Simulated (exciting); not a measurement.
# MgBr2: the Br K edge from the Bethe–Salpeter equation

How far do the exchange and direct terms reshape the Br K edge of MgBr2?

Main program and level: exciting sodium; X-ray absorption, core-level Bethe-Salpeter equation, exchange and statically screened direct term, Tamm-Dancoff, all-electron LAPW+lo LDA.

This is a report of a sequence of runs, with most program output left out.

The database entry behind the starting cell has ideal inner coordinates that were not refined, so it need not match the best structure at ambient conditions.

### 1. The starting structure

It takes space group P-3m1 (No. 164, trigonal). Conventional cell: a = 3.810 Å, b = 3.810 Å, c = 6.260 Å, α = 90.00°, β = 90.00°, γ = 120.00°. Nearest to Br lie 3 Mg at 2.70 Å. Nearest to Mg lie 6 Br at 2.70 Å. Farther neighbours and most contacts between anions are not listed.

As a file:

```
Br Mg
1.0
     3.81000    0.00000    0.00000
    -1.90500    3.29956    0.00000
     0.00000    0.00000    6.26000
Br Mg
2 1
Direct
  0.66667 0.33333 0.75000
  0.33333 0.66667 0.25000
  0.00000 0.00000 0.00000
```

Differences between curves are given as r.m.s. difference over r.m.s. height.

### 2. Ground state

The species files are the program's own, with muffin-tin radii set in the input.

File input.xml:

```
<input>
  <title>MgBr2</title>
  <structure speciespath="." autormt="false" epslat="1.0e-5">
    <crystal>
      <basevect>7.1998565335 0.0000000000 0.0000000000</basevect>
      <basevect>-3.5999282668 6.2352586616 0.0000000000</basevect>
      <basevect>0.0000000000 0.0000000000 11.8296855380</basevect>
    </crystal>
    <species speciesfile="Br.xml" rmt="2.300">
      <atom coord="0.6666666667 0.3333333333 0.7500000000"/>
      <atom coord="0.3333333333 0.6666666667 0.2500000000"/>
    </species>
    <species speciesfile="Mg.xml" rmt="2.300">
      <atom coord="0.0000000000 0.0000000000 0.0000000000"/>
    </species>
  </structure>
  <groundstate do="fromscratch" xctype="LDA_PW" ngridk="5 5 2" rgkmax="7" gmaxvr="14" nempty="8" swidth="0.001" maxscl="100" epsengy="1e-5"/>
</input>
```

Run with:

```sh
OMP_NUM_THREADS=1 mpirun -n 4 exciting
```

The job ended after 20 s (4 MPI ranks of Arm Neoverse V1, shared host).

The warnings file holds hints only, no warning.

The mesh shows a gap of 3.93 eV. Core levels (Dirac, from the valence top):

```csv
atom,level,energy (eV)
Br,2s1/2,-1722.0
Br,2p1/2,-1551.4
Br,2p3/2,-1504.0
Br,3s1/2,-229.3
Br,3p1/2,-170.0
Br,3p3/2,-163.2
Mg,1s1/2,-1247.8
```

### 3. A richer basis for the empty states

Each species file gets more local orbitals, built from u and its energy derivative at 0.15 Ha and u at 0.9 Ha.

input.xml is that of step 2.

File SPECIES.xml, added lines:

```
<lo l="L">  <!-- L = 0, 1, 2 -->
  <wf matchingOrder="0" trialEnergy="0.1500" searchE="false"/>
  <wf matchingOrder="1" trialEnergy="0.1500" searchE="false"/>
  <wf matchingOrder="0" trialEnergy="0.9000" searchE="false"/>
</lo>
```

Run with:

```sh
OMP_NUM_THREADS=1 mpirun -n 4 exciting
```

The job ended after 20 s (4 MPI ranks).

Against the first ground state the total energy moves by -5 meV an atom and the gap by 0.00 eV.

### 4. Screening, kernels and BSE for Br atom 1

The absorber has nearest neighbours 3 Mg at 2.70 Å (site symmetry 3m).

input.xml, as its differences from that of step 3:

```diff
@@ -16,3 +16,20 @@
   </structure>
-  <groundstate do="fromscratch" xctype="LDA_PW" ngridk="5 5 2" rgkmax="7" gmaxvr="14" nempty="8" swidth="0.001" maxscl="100" epsengy="1e-5"/>
+  <groundstate do="skip" xctype="LDA_PW" ngridk="5 5 2" rgkmax="7" gmaxvr="14" nempty="8" swidth="0.001" maxscl="100" epsengy="1e-5"/>
+  <xs xstype="BSE" ngridk="5 5 2" ngridq="5 5 2" vkloff="0.097 0.273 0.493" rgkmax="7" nempty="32" gqmax="3" lmaxapwwf="5" lmaxemat="2" broad="0.04630" tevout="true">
+    <energywindow intv="487.868 489.485" points="439"/>
+    <screening screentype="full" nempty="55"/>
+    <BSE xas="true" xasspecies="1" xasatom="1" xasedge="K" bsetype="singlet" nstlxas="1 28"/>
+    <qpointset>
+      <qpoint>0 0 0</qpoint>
+    </qpointset>
+    <plan>
+      <doonly task="xsgeneigvec"/>
+      <doonly task="writepmatxs"/>
+      <doonly task="scrgeneigvec"/>
+      <doonly task="scrwritepmat"/>
+      <doonly task="screen"/>
+      <doonly task="scrcoulint"/>
+      <doonly task="exccoulint"/>
+    </plan>
+  </xs>
 </input>
```

File input.xml for the last start (plan only):

```
  <plan>
    <doonly task="bse"/>
  </plan>
```

Run with:

```sh
OMP_NUM_THREADS=1 mpirun -n 4 exciting
OMP_NUM_THREADS=4 exciting
```

The job ended after 12 min (4 MPI ranks).

Wall time by task: xsgeneigvec 4 s, writepmatxs 6.5 s, scrgeneigvec 3.1 s, scrwritepmat 2.6 s, screen 1.7 min, scrcoulint 2.6 min, exccoulint 7.4 min, bse 12 s.

The Br K spectrum of Br atom 1 (energy from the Kohn–Sham onset, core level to the lowest empty state found on the meshes used, 13287.55 eV; the ground-state mesh sets it, and the shifted mesh has its lowest transition 0.82 eV above it; Im ε scaled to the maximum of the singlet run; cut below the end of the band set):

```csv
E (eV),isotropic,ε ⊥ c,ε ∥ c
-11.5,0.03,0.03,0.03
-11.0,0.03,0.03,0.03
-10.5,0.03,0.03,0.03
-10.0,0.03,0.03,0.03
-9.5,0.04,0.03,0.04
-9.0,0.04,0.04,0.04
-8.5,0.04,0.04,0.04
-8.0,0.05,0.05,0.05
-7.5,0.05,0.05,0.05
-7.0,0.06,0.06,0.06
-6.5,0.06,0.06,0.07
-6.0,0.07,0.07,0.08
-5.5,0.08,0.08,0.09
-5.0,0.10,0.10,0.10
-4.5,0.12,0.11,0.12
-4.0,0.14,0.13,0.15
-3.5,0.17,0.16,0.18
-3.0,0.22,0.21,0.24
-2.5,0.29,0.27,0.32
-2.0,0.39,0.36,0.44
-1.5,0.54,0.51,0.62
-1.0,0.75,0.71,0.81
-0.5,0.93,0.93,0.91
0.0,0.99,1.03,0.91
0.5,0.98,1.01,0.91
1.0,0.96,0.98,0.92
1.5,0.97,0.99,0.93
2.0,0.99,1.01,0.94
2.5,1.00,1.02,0.95
3.0,0.99,1.02,0.94
3.5,0.97,1.00,0.91
4.0,0.95,0.97,0.89
4.5,0.91,0.93,0.88
5.0,0.87,0.87,0.86
5.5,0.80,0.80,0.81
6.0,0.71,0.71,0.72
6.5,0.63,0.63,0.63
7.0,0.57,0.58,0.56
7.5,0.53,0.54,0.52
8.0,0.51,0.51,0.51
8.5,0.51,0.50,0.53
9.0,0.51,0.48,0.55
9.5,0.50,0.47,0.57
10.0,0.49,0.46,0.56
10.5,0.48,0.45,0.54
11.0,0.48,0.45,0.53
11.5,0.48,0.46,0.52
12.0,0.50,0.49,0.52
12.5,0.52,0.53,0.51
13.0,0.54,0.55,0.50
13.5,0.53,0.56,0.49
14.0,0.52,0.55,0.47
14.5,0.50,0.52,0.45
15.0,0.48,0.49,0.45
15.5,0.46,0.47,0.45
16.0,0.45,0.45,0.45
16.5,0.44,0.44,0.44
17.0,0.43,0.42,0.44
17.5,0.42,0.41,0.43
18.0,0.40,0.39,0.43
18.5,0.39,0.38,0.41
```

Maxima (height): 0.0 eV (0.99), 2.4 eV (1.00) and 13.2 eV (0.54).

The Hamiltonian has 2800 rows. The lowest groups of eigenvalues and the brightest ones, on the scale above (the program counts from the shifted mesh's onset, 0.82 eV higher). Core spinors bring spin-forbidden partners, so dark means forbidden by spin or by symmetry, and the shifted mesh splits states that symmetry would keep together:

```csv
energy (eV),states within 10 meV,relative strength
-0.727,2,0.87
-0.269,2,0.99
-0.245,2,1.00
0.229,2,0.083
0.284,2,0.054
0.414,2,0.047
0.652,2,0.14
1.991,2,0.11
5.442,2,0.11
5.469,2,0.17
```

### 5. Independent particles

input.xml, as its differences from that of step 4:

```diff
@@ -20,3 +20,3 @@
     <screening screentype="full" nempty="55"/>
-    <BSE xas="true" xasspecies="1" xasatom="1" xasedge="K" bsetype="singlet" nstlxas="1 28"/>
+    <BSE xas="true" xasspecies="1" xasatom="1" xasedge="K" bsetype="IP" nstlxas="1 28"/>
     <qpointset>
@@ -25,9 +25,3 @@
     <plan>
-      <doonly task="xsgeneigvec"/>
-      <doonly task="writepmatxs"/>
-      <doonly task="scrgeneigvec"/>
-      <doonly task="scrwritepmat"/>
-      <doonly task="screen"/>
-      <doonly task="scrcoulint"/>
-      <doonly task="exccoulint"/>
+      <doonly task="bse"/>
     </plan>
```

Run with:

```sh
OMP_NUM_THREADS=4 exciting
```

The job ended after 1.5 s (4 threads).

Maxima (height): 6.5 eV (0.88) and 14.7 eV (0.65). Against the singlet run the r.m.s. difference is 46 %. Moving the earlier curve by +3.3 eV leaves 19 %. The highest maximum lies at 6.5 eV (0.88), against 2.4 eV (1.00).

### 6. Exchange alone

input.xml, as its differences from that of step 5:

```diff
@@ -20,3 +20,3 @@
     <screening screentype="full" nempty="55"/>
-    <BSE xas="true" xasspecies="1" xasatom="1" xasedge="K" bsetype="IP" nstlxas="1 28"/>
+    <BSE xas="true" xasspecies="1" xasatom="1" xasedge="K" bsetype="RPA" nstlxas="1 28"/>
     <qpointset>
```

Run with:

```sh
OMP_NUM_THREADS=4 exciting
```

Wall time 14 s (4 threads).

Maxima (height): 6.5 eV (0.88) and 14.7 eV (0.65). The spectrum is that of the independent-particle run within 1 %.

### 7. Direct term alone

input.xml, as its differences from that of step 6:

```diff
@@ -20,3 +20,3 @@
     <screening screentype="full" nempty="55"/>
-    <BSE xas="true" xasspecies="1" xasatom="1" xasedge="K" bsetype="RPA" nstlxas="1 28"/>
+    <BSE xas="true" xasspecies="1" xasatom="1" xasedge="K" bsetype="triplet" nstlxas="1 28"/>
     <qpointset>
```

Run with:

```sh
OMP_NUM_THREADS=4 exciting
```

Wall time 12 s (4 threads).

Maxima (height): 0.0 eV (0.99), 2.4 eV (1.00) and 13.2 eV (0.54). The spectrum is that of the singlet run within 1 %.

### 8. A changed run

In this try the input is made faulty on purpose, to show what that does.

input.xml, as its differences from that of step 7:

```diff
@@ -19,4 +19,4 @@
     <energywindow intv="487.868 489.485" points="439"/>
-    <screening screentype="full" nempty="55"/>
-    <BSE xas="true" xasspecies="1" xasatom="1" xasedge="K" bsetype="triplet" nstlxas="1 28"/>
+    <screening screentype="full" nempty="8"/>
+    <BSE xas="true" xasspecies="1" xasatom="1" xasedge="K" bsetype="singlet" nstlxas="1 28"/>
     <qpointset>
@@ -25,3 +25,6 @@
     <plan>
-      <doonly task="bse"/>
+      <doonly task="scrgeneigvec"/>
+      <doonly task="scrwritepmat"/>
+      <doonly task="screen"/>
+      <doonly task="scrcoulint"/>
     </plan>
```

File input.xml for the last start (plan only):

```
  <plan>
    <doonly task="bse"/>
  </plan>
```

Run with:

```sh
OMP_NUM_THREADS=1 mpirun -n 4 exciting
OMP_NUM_THREADS=4 exciting
```

Elapsed: 3.5 min, on 4 MPI ranks.

Wall time by task: scrgeneigvec 3.9 s, scrwritepmat 2.3 s, screen 34 s, scrcoulint 2.5 min, bse 12 s.

The input has a fault: far too few empty states in the screening. Against the singlet run the r.m.s. difference is 8 %. The highest maximum lies at -0.3 eV (1.09), against 2.4 eV (1.00). The first bright state moves from -0.73 to -0.95 eV. Too few states underscreen, so the attraction is too strong.

```csv
E (eV),first run,this run
-11.0,0.03,0.03
-10.0,0.03,0.03
-9.0,0.04,0.04
-8.0,0.05,0.05
-7.0,0.06,0.06
-6.0,0.07,0.08
-5.0,0.10,0.11
-4.0,0.14,0.16
-3.0,0.22,0.26
-2.0,0.39,0.49
-1.0,0.75,0.91
0.0,0.99,1.08
1.0,0.96,1.00
2.0,0.99,1.00
3.0,0.99,0.97
4.0,0.95,0.91
5.0,0.87,0.82
6.0,0.71,0.67
7.0,0.57,0.54
8.0,0.51,0.49
9.0,0.51,0.49
10.0,0.49,0.47
11.0,0.48,0.46
12.0,0.50,0.48
13.0,0.54,0.52
14.0,0.52,0.49
15.0,0.48,0.45
16.0,0.45,0.42
17.0,0.43,0.40
18.0,0.40,0.38
```

### 9. Coarser mesh

Changed against the first singlet run: k mesh from 5×5×2 to 3×3×1.

input.xml, as its differences from that of step 8:

```diff
@@ -17,5 +17,5 @@
   <groundstate do="skip" xctype="LDA_PW" ngridk="5 5 2" rgkmax="7" gmaxvr="14" nempty="8" swidth="0.001" maxscl="100" epsengy="1e-5"/>
-  <xs xstype="BSE" ngridk="5 5 2" ngridq="5 5 2" vkloff="0.097 0.273 0.493" rgkmax="7" nempty="32" gqmax="3" lmaxapwwf="5" lmaxemat="2" broad="0.04630" tevout="true">
+  <xs xstype="BSE" ngridk="3 3 1" ngridq="3 3 1" vkloff="0.097 0.273 0.493" rgkmax="7" nempty="32" gqmax="3" lmaxapwwf="5" lmaxemat="2" broad="0.04630" tevout="true">
     <energywindow intv="487.868 489.485" points="439"/>
-    <screening screentype="full" nempty="8"/>
+    <screening screentype="full" nempty="55"/>
     <BSE xas="true" xasspecies="1" xasatom="1" xasedge="K" bsetype="singlet" nstlxas="1 28"/>
@@ -25,2 +25,4 @@
     <plan>
+      <doonly task="xsgeneigvec"/>
+      <doonly task="writepmatxs"/>
       <doonly task="scrgeneigvec"/>
@@ -29,2 +31,3 @@
       <doonly task="scrcoulint"/>
+      <doonly task="exccoulint"/>
     </plan>
```

File input.xml for the last start (plan only):

```
  <plan>
    <doonly task="bse"/>
  </plan>
```

It took 2.2 min on 4 MPI ranks.

These settings are cheaper. The spectrum differs from the singlet run by 6 % r.m.s. The highest maximum lies at 3.6 eV (1.00), against 2.4 eV (1.00). The first bright state moves from -0.73 to -0.63 eV. The lowest bare transition of this run lies at 1.10 eV, against 0.82. A coarse mesh samples few band energies, and it inflates the long-range part of the attraction.

```csv
E (eV),first run,this run
-11.0,0.03,0.03
-10.0,0.03,0.03
-9.0,0.04,0.04
-8.0,0.05,0.05
-7.0,0.06,0.06
-6.0,0.07,0.07
-5.0,0.10,0.10
-4.0,0.14,0.14
-3.0,0.22,0.22
-2.0,0.39,0.39
-1.0,0.75,0.76
0.0,0.99,1.00
1.0,0.96,0.89
2.0,0.99,0.89
3.0,0.99,0.97
4.0,0.95,0.99
5.0,0.87,0.90
6.0,0.71,0.76
7.0,0.57,0.61
8.0,0.51,0.54
9.0,0.51,0.48
10.0,0.49,0.48
11.0,0.48,0.50
12.0,0.50,0.51
13.0,0.54,0.49
14.0,0.52,0.48
15.0,0.48,0.50
16.0,0.45,0.52
17.0,0.43,0.46
18.0,0.40,0.39
```

### 10. From independent particles to the full kernel

```csv
level,curve passes 0.15 (eV),highest maximum (eV),its height
IP,-0.8,6.5,0.88
RPA,-0.8,6.5,0.88
direct only,-3.8,2.4,1.00
singlet,-3.8,2.4,1.00
```

```csv
E (eV),IP,RPA,direct only,singlet
-11.0,0.02,0.02,0.03,0.03
-10.0,0.02,0.02,0.03,0.03
-9.0,0.02,0.02,0.04,0.04
-8.0,0.03,0.03,0.05,0.05
-7.0,0.03,0.03,0.06,0.06
-6.0,0.03,0.03,0.07,0.07
-5.0,0.04,0.04,0.10,0.10
-4.0,0.05,0.05,0.14,0.14
-3.0,0.07,0.07,0.22,0.22
-2.0,0.09,0.09,0.39,0.39
-1.0,0.14,0.14,0.75,0.75
0.0,0.23,0.23,0.99,0.99
1.0,0.41,0.41,0.96,0.96
2.0,0.58,0.58,0.99,0.99
3.0,0.66,0.66,0.99,0.99
4.0,0.77,0.77,0.95,0.95
5.0,0.83,0.83,0.87,0.87
6.0,0.87,0.87,0.71,0.71
7.0,0.85,0.85,0.57,0.57
8.0,0.73,0.73,0.51,0.51
9.0,0.64,0.64,0.51,0.51
10.0,0.60,0.60,0.49,0.49
11.0,0.57,0.57,0.48,0.48
12.0,0.54,0.54,0.50,0.50
13.0,0.57,0.57,0.54,0.54
14.0,0.63,0.63,0.52,0.52
15.0,0.65,0.65,0.48,0.48
16.0,0.63,0.63,0.45,0.45
17.0,0.62,0.62,0.43,0.43
18.0,0.62,0.62,0.40,0.40
```

### 11. What came out

```json
{"absorber and edge": "Br K, atom 1", "surroundings": "nearest neighbours 3 Mg at 2.70 Å (site symmetry 3m)", "first bright state": "-0.73 eV from the Kohn–Sham onset, on this mesh", "highest maximum": "2.4 eV", "cost of the BSE run": "12 min on 4 MPI ranks of Arm Neoverse V1, shared host; the last task ran on as many threads"}
```

What this shows: Is a core exciton bound? Yes on this mesh: the first bright state (over 5 % of the brightest) lies at -0.73 eV from the Kohn–Sham onset and at -1.55 eV from the lowest bare transition of its own mesh. Exchange alone changes the independent-particle spectrum by 0.0 % r.m.s. Leaving exchange out of the full kernel changes the spectrum by 0.0 % r.m.s. A mesh of 50 points doesn't converge binding energies, and fine structure above the first lines is partly noise of the mesh. Exchange and the short-range direct term aren't converged in the kernel cutoff. The zero comes from the unshifted 5×5×2 ground-state mesh; it is exact only where the band minimum lies on that mesh. The Kohn–Sham onset, 13288 eV, is no photon energy: the scale needs a rigid shift. Bands and screening come from semilocal DFT, whose small gap overscreens. Vibrations and energy-dependent lifetimes are left out. The structure is a published determination, not relaxed.

[Logs are printed without paths, hosts, clocks, repeated set-up lines and the standing remarks that a program may print on its own settings, such as how far it seeks lower states.]

[Hosts, paths, dates, database ids (printed as entryN), source tags and the programs' standing remarks are cut or masked in the printed files.]
